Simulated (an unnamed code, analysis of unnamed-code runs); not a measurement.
# V_N (0) in a 96-atom cell of AlN (P6_3mc), part 2 of 3

One charge state (0) of a vacancy in AlN (P6_3mc), run in a cell of 96 host atoms with 1 N taken out.

unnamed code; plane-wave PAW DFT, LDA; relaxation and single points of a defect supercell.

So far: The structure; Geometry, LDA.

**3. Levels and charges at this geometry**

Level of this step: plane-wave PAW DFT, LDA; single point of a neutral defect supercell on the structure relaxed with LDA (unnamed code).

This run also reports how far each state near the gap is spread, and the spin density at the nuclei.

q0_M1.point/input.yaml

```yaml
crystal:
  checkpoint: "../q0_M1.relax_smeared.run"
  host: checkpoint
basis:
  ecutwfc: 420
  xc_grid: 2
hamiltonian:
  xc: lda
kpoints:
  mp_grid: { grid: [1, 1, 1] }
magnetization:
  spin_polarized: true
  initial_magnetization: 1
  spin_locking: { lock_magnetization: hard }
scf:
  occupations: { method: fermi_dirac, width: 0.01 }
  max_iter: 80
output:
  forces: true
  eigenvalues: true
  charged_corrections:
    epsilon: [4.5, 4.5, 4.73]
    static_epsilon: [8.21, 8.21, 9.77]
    defect_position: [0.5, 0.666667, 0.439496]
  eigenstates: { localisation: true }
  populations: true
  efg: {}
  band_densities: [{ bands: [v1, v1] }, { bands: [c1, c1] }]
  write_density: true
  write_potential: true
  volumetric_format: npy
  elf: true
checkpoint:
  write: "../q0_M1.point.run"
  compress: false
  write_wavefunctions: false
  write_every: 100000
```

Run with:

```console
dft run input.yaml --threads 4 --pin off --max-ram 14131MiB --backend cpu --events-out ev --progress --plain --runs-dir out
```

Numbers of over 12 decimals in the logs are rounded to 6 here.

The log of the run:

```text
[...]
crystal.checkpoint: the structure is that of <dir>, a `relax` run, at its step 18: its result, under lda at a charge of 0 e; 95 atoms read, 0 with a starting moment; no density is read with it (checkpoint.read); crystal.structure_sha256 for this input is
[...]
Crystal: 95 atoms, lattice volume = 980.230 Å³
Basis set: ecut = 420 eV, 19239 PW (Γ), exchange–correlation on 144×144×144 points (8 copies of the dense FFT grid, shifted against one another)
Bands: 285, of which v1, the nominal top of the filled ones, is band 190 counted from 1 (189 counted from 0)
Symmetry: 1 space group operations
[...]
k-points: 1
[...]
Starting moments: Σ|m| = 1 μB on 95 of 95 sites
[...]
SCF iter   1: F=—  HF=-42403.543848 eV  |F-HF|=—  |Δ(HF+E_count)|=         —  Δρ=6.81e-2 (↑6.78e-2 ↓6.81e-2)  dr2=2.19e2  dr2_m=6.91e-2  M=1.000 μB ∫|m|=1.018 μB  β_m=0.30  ethr=3.10e-3  ⟨swp⟩=6.0  Hψ=2530  notcnv=0  defer=17
[...]
SCF iter  10: F=-42332.666406 eV  HF=-42332.666406 eV  |F-HF|=2.53e-8  |Δ(HF+E_count)|=   5.45e-8  Δρ=8.95e-7 (↑8.94e-7 ↓8.95e-7)  dr2=3.41e-8  dr2_m=6.03e-11  M=1.000 μB ∫|m|=1.050 μB  ethr=2.64e-11  ⟨swp⟩=25.0  Hψ=5158  notcnv=0
SCF 1 converged in 10 iterations: F = -42332.666406 eV  dr2 = 3.41e-8
[...]
SCF converged after 10 iterations
Stability checked in part: among states of this total moment the steps that led to this state did not find it unstable. No probe was made; neither looks for a lower state of another moment (fixed_total_moment; see scf.lower_state_search)
Magnetization: 1.0000 μB (190.0000 up, 189.0000 down)
Absolute magnetization: 1.0550 μB (∫|ρ↑−ρ↓|, with the PAW one-centre terms)
[...]
Per-site moments (μB) at R_I (Å): [(1.653806081352493e-5, 0.772718), (8.73911294455474e-5, 0.773867), (0.000111528, 0.772648), [... 92 left out ...]
Free energy (F): -42332.666406 eV
[...]
Internal energy: -42332.666406 eV  (E = F + TS)
E sigma→0 (E₀):  -42332.666406 eV
Fermi energy:    10.672546 (↑ 10.793984, ↓ 9.098206) eV
[...]
--- Forces (eV/Å), atoms counted from 1 ---
  atom   1  Al    -0.00010471     0.00001269    -0.00002513
  atom   2  Al     0.00014141     0.00004506    -0.00001740
  [... 27 atoms left out ...]
  atom  30  Al    -0.00032178     0.00011227     0.00039120
  [... 2 atoms left out ...]
  atom  33  N      0.00032149    -0.00019335    -0.00025035
  [... 1 atom left out ...]
  atom  35  N     -0.00011148     0.00020508     0.00025128
  [... 37 atoms left out ...]
  atom  73  Al    -0.00000580     0.00002732    -0.00023546
  [... 2 atoms left out ...]
  atom  76  Al     0.00003543    -0.00053480    -0.00019052
  atom  77  Al     0.00080337    -0.00013566     0.00026824
  [... 2 atoms left out ...]
  atom  80  N     -0.00013776     0.00008740     0.00044829
  [... 2 atoms left out ...]
  atom  83  N     -0.00008944    -0.00040779    -0.00015233
  atom  84  Al    -0.00004663    -0.00010921    -0.00049839
  [... 5 atoms left out ...]
  atom  90  N     -0.00008537    -0.00006661     0.00009762
  [... 5 atoms left out ...]
  max |Σ_I F_I| component: 5.43e-6 eV/Å
--- PAW observables at the nuclei: V_zz in 10²¹ V/m², potentials from the cell's mean, atoms counted from 1 ---
  [... 58 lines on atoms farther from the defect left out ...]
  atom  30  Al V_zz =    +2.481906   η = 0.1253   by run symmetry: allowed
            electrostatic potential = -1231.484880 V   contact ρ = 9982.667802 e/Å³   contact ρ_s (e/Å³): all electrons +0.953291, valence +0.976051
  [... 4 lines on atoms farther from the defect left out ...]
  atom  33  N  V_zz =    +0.904156   η = 0.5759   by run symmetry: allowed
[...]
atom  35  N  V_zz =    +1.116407   η = 0.2844   by run symmetry: allowed
[...]
atom  73  Al V_zz =    +2.913455   η = 0.4921   by run symmetry: allowed
[...]
atom  76  Al V_zz =    +2.324081   η = 0.5779   by run symmetry: allowed
[...]
atom  77  Al V_zz =    +2.481472   η = 0.1249   by run symmetry: allowed
[...]
atom  80  N  V_zz =    +0.903454   η = 0.5759   by run symmetry: allowed
[...]
atom  83  N  V_zz =    +1.116602   η = 0.2833   by run symmetry: allowed
[...]
atom  84  Al V_zz =    +0.710438   η = 0.6907   by run symmetry: allowed
[...]
atom  90  N  V_zz =    +1.106206   η = 0.0874   by run symmetry: allowed
[...]
--- Band table (eV) ---
[...]
--- Löwdin populations: 95 sites ---
  site symbol       q [e]    m [muB]
     0     Al      1.9222     0.0001
     1     Al      1.9223     0.0004
  [... 27 atoms left out ...]
    29     Al      2.1910     0.1556
  [... 2 atoms left out ...]
    32      N      6.0005     0.0027
  [... 1 atom left out ...]
    34      N      5.9941     0.0001
  [... 37 atoms left out ...]
    72     Al      2.1767     0.1763
  [... 2 atoms left out ...]
    75     Al      2.1735     0.1209
    76     Al      2.1910     0.1554
  [... 2 atoms left out ...]
    79      N      6.0006     0.0027
  [... 2 atoms left out ...]
    82      N      5.9941     0.0001
    83     Al      1.9435     0.0158
  [... 5 atoms left out ...]
    89      N      5.9930    -0.0017
  [... 5 atoms left out ...]
  spilling = 0.008149 (of n_electrons = 379.000000)
--- Band densities, each state counted as filled ---
  window                                       electrons  max residual (eV)  cut levels
  bands: [v1, v1]                    1.000000 + 1.000000             1.1e-4           0
  bands: [c1, c1]                    1.000000 + 1.000000             1.6e-4           0
```

It took 53 s on 4 threads of Arm Neoverse N1, shared host; peak memory 1.7 GiB.

States next to the filling edge at the first k-point, on the run's own zero (eigenstates.tsv). The participation number counts the atoms that a state is spread over, of 95; bands count from 0.

```csv
spin,band,energy (eV),occupation,participation,largest share on,share
down,183,6.465,1.00,33.2,N79,0.04
down,184,6.473,1.00,38.2,N33,0.04
down,185,6.772,1.00,56.1,N22,0.03
down,186,6.773,1.00,57.2,N70,0.03
down,187,6.995,1.00,57.1,N11,0.03
down,188,7.258,1.00,13.2,Al76,0.13
down,189,10.939,0.00,12.4,Al73,0.16
down,190,11.294,0.00,14.0,Al76,0.17
down,191,11.405,0.00,12.3,Al30,0.15
down,192,11.602,0.00,92.2,N93,0.02
down,193,11.981,0.00,88.2,Al73,0.02
up,184,6.468,1.00,38.9,N44,0.04
up,185,6.767,1.00,55.7,N22,0.03
up,186,6.767,1.00,56.6,N46,0.03
up,187,6.986,1.00,59.9,N11,0.02
up,188,7.024,1.00,17.3,Al30,0.11
up,189,10.406,1.00,11.5,Al73,0.15
up,190,11.182,0.00,13.8,Al76,0.16
up,191,11.286,0.00,12.2,Al30,0.15
up,192,11.592,0.00,92.3,N93,0.02
up,193,11.947,0.00,85.0,Al73,0.03
up,194,11.962,0.00,86.1,Al73,0.03
```

Under LDA at the zone centre alone, the highest filled state is spin up, spread over 11 of 95 atoms, and the lowest empty one, 0.53 eV above it, is spin down, spread over 12 of 95 atoms.

Löwdin populations of the atoms near the centre, and their excess over far atoms of the same element, which can also hold differences between inequivalent host sites (the log counts sites from 0):

```csv
atom,distance from the centre (Å),electrons,excess
Al76,1.83,2.173,0.252
Al30,1.85,2.191,0.269
Al77,1.85,2.191,0.269
Al73,1.90,2.177,0.255
N90,2.97,5.993,-0.021
N33,3.01,6.001,-0.013
N80,3.01,6.001,-0.013
N35,3.02,5.994,-0.020
```

The largest moments in the atoms' spheres: N79 0.04, N45 0.02, N91 0.02, Al73 0.02, N12 0.02, N82 0.02 μB.

Isotropic hyperfine couplings from the contact spin densities (Fermi contact term with core polarisation, no dipolar part), the largest:

```csv
atom,isotope,distance from the centre (Å),contact spin density (e/Å³),A (MHz)
Al73,27Al,1.90,1.23,212.4
Al30,27Al,1.85,0.953,164.7
Al77,27Al,1.85,0.950,164.1
Al76,27Al,1.83,0.874,150.9
N79,14N,3.14,0.511,24.5
Al87,27Al,4.75,0.138,23.8
N45,14N,3.10,0.310,14.9
N91,14N,3.10,0.310,14.8
Al53,27Al,4.76,0.0811,14.0
Al6,27Al,4.76,0.0809,14.0
```

Spin density in the ac plane at fractional y = 0.667, through the centre, with atoms of Al and N within 0.45 Å of it.

Values in units of 1e-2 e/Å³, 13 rows by 16 columns, each cell a mean:
```
0.0 0.0 0.0 0.0 0.0 0.0 0.0 0.0 0.0 0.0 0.0 0.0 0.0 0.0 0.0 0.0
0.0 0.0 0.0 0.0 0.0 0.0 0.0 0.0 0.0 0.0 0.0 0.1 0.1 0.1 0.0 0.0
0.0 0.0 0.0 0.0 0.0 0.0 0.0 0.0 0.0 0.0 0.1 0.5 0.5 0.2 0.1 0.0
0.0 0.0 0.1 0.0 0.0 0.0 0.0 0.0 0.0 0.3 1.7 1.1 0.4 0.1 0.0 0.0
0.0 0.0 0.0 0.0 0.0 0.0 0.0 0.5 0.9 0.4 3.1 0.8 0.0 0.0 0.0 0.0
0.0 0.0 0.0 0.0 0.0 0.0 0.0 0.9 2.6 2.7 0.3 0.2 0.1 0.0 0.0 0.0
0.0 0.0 0.0 0.0 0.0 0.0 0.0 0.1 1.6 2.6 0.4 0.1 0.0 0.0 0.0 0.0
0.0 0.0 0.0 0.0 0.1 0.6 1.6 1.7 0.4 0.1 0.0 0.0 0.0 0.0 0.0 0.0
0.0 0.0 0.0 0.0 0.2 1.0 3.2 4.7 2.3 0.4 0.0 0.0 0.0 0.0 0.0 0.0
0.0 0.0 0.0 0.0 0.1 0.4 1.3 1.1 0.4 0.2 0.2 0.1 0.0 0.0 0.0 0.0
0.0 0.0 0.1 0.0 0.0 0.0 0.0 0.1 0.1 0.1 0.3 0.1 0.0 0.0 0.0 0.0
0.0 0.0 0.0 0.0 0.0 0.0 0.0 0.0 0.0 0.0 0.0 0.1 0.1 0.0 0.0 0.0
0.0 0.0 0.0 0.0 0.0 0.0 0.0 0.0 0.0 0.0 0.0 0.0 0.1 0.0 0.0 0.0
```
Columns run along a (10.7 Å), rows up along c (9.9 Å). Atoms in or near the plane, at fractional coordinates: Al at (0.00, 0.25), Al at (0.17, 0.50), N at (0.17, 0.19), N at (0.00, 0.44), Al at (0.00, 0.75), Al at (0.17, 0.00), N at (0.17, 0.69), N at (0.00, 0.94), Al at (0.50, 0.25), Al at (0.66, 0.50), N at (0.66, 0.19), Al at (0.50, 0.75), Al at (0.67, 0.00), N at (0.67, 0.69) and more.

Electrostatic potential energy in the ac plane at fractional y = 0.667, through the centre, with atoms of Al and N within 0.45 Å of it. With pseudopotentials it is smooth inside the atoms' cores, unlike the true potential.

Ten even steps from '0' (-42 eV) to '9' (12 eV), each cell a mean:
```
037678678999971037677679999971
027766689999960027766689999960
369988899999984369988999999985
789999999999987789999999999987
667999999999876667999999999866
876877899999867876876899999767
767610389999867866610289999867
668600289999976668600289999976
889853699999998889864799999998
999877899999999999877899999999
998766679999999998666679999999
788678768999999997688668999998
037678668999999998677679999971
027766689999999999766789999960
369988899999999999988999999985
789999999999987789999999999987
667999999999866668999999999866
876877899999768867876899999767
767610389999767767610489999867
678600289999876678500389999976
889853699999998899854799999998
999877899999999999877899999999
998766679999999998666679999999
788678668999998788688668999998
```
Columns run along a (10.7 Å; values clipped at the 3rd and 97th percentile), rows up along c (9.9 Å). Atoms in or near the plane, at fractional coordinates: Al at (0.00, 0.25), Al at (0.17, 0.50), N at (0.17, 0.19), N at (0.00, 0.44), Al at (0.00, 0.75), Al at (0.17, 0.00), N at (0.17, 0.69), N at (0.00, 0.94), Al at (0.50, 0.25), Al at (0.66, 0.50), N at (0.66, 0.19), Al at (0.50, 0.75), Al at (0.67, 0.00), N at (0.67, 0.69) and more.

ELF in the ac plane at fractional y = 0.667, through the centre, with atoms of Al and N within 0.45 Å of it. It is the smooth field of the valence electrons, not physical close to the nuclei.

Ten even steps from '0' (0.02) to '9' (0.87), each cell a mean:
```
489600011002796489600011002796
279710011002684279710011002685
898410110001589898410100001589
984110000000379984111000000369
222344421000122222345431000112
005888874100100005888874100100
028974885101100018973785101100
038952785000110038962785100110
026898973000011125899973000010
012699851000011234689851000000
443222210000124565211110000234
888300001001357898200001002588
489600011002578899400011002796
279710011002688887510111002685
898410100002699975311100001589
984110000002689864211000000369
222344421001332224555421000112
005888873101100017888873000100
028974885101100029964885101100
048952785000110049952784000110
026898973000010026998973000010
012699851000000012699841000000
443222210000134442222110000234
888300001002588888200001002588
```
Columns run along a (10.7 Å), rows up along c (9.9 Å). Atoms in or near the plane, at fractional coordinates: Al at (0.00, 0.25), Al at (0.17, 0.50), N at (0.17, 0.19), N at (0.00, 0.44), Al at (0.00, 0.75), Al at (0.17, 0.00), N at (0.17, 0.69), N at (0.00, 0.94), Al at (0.50, 0.25), Al at (0.66, 0.50), N at (0.66, 0.19), Al at (0.50, 0.75), Al at (0.67, 0.00), N at (0.67, 0.69) and more.

(Part 2 of 3 ends here.)

[Logs are printed without paths, hosts, clocks, repeated set-up lines and the standing remarks that a program may print on its own settings, such as how far it seeks lower states.]

[Hosts, paths, dates, database ids (printed as entryN), source tags and the programs' standing remarks are cut or masked in the printed files.]

[A defect's name tells the site on which it was built; relaxed atoms can leave that site.]

[For some hosts the program warned that the k-mesh of the response run may be too coarse for force constants and the static dielectric constant; such warnings are not shown here.]
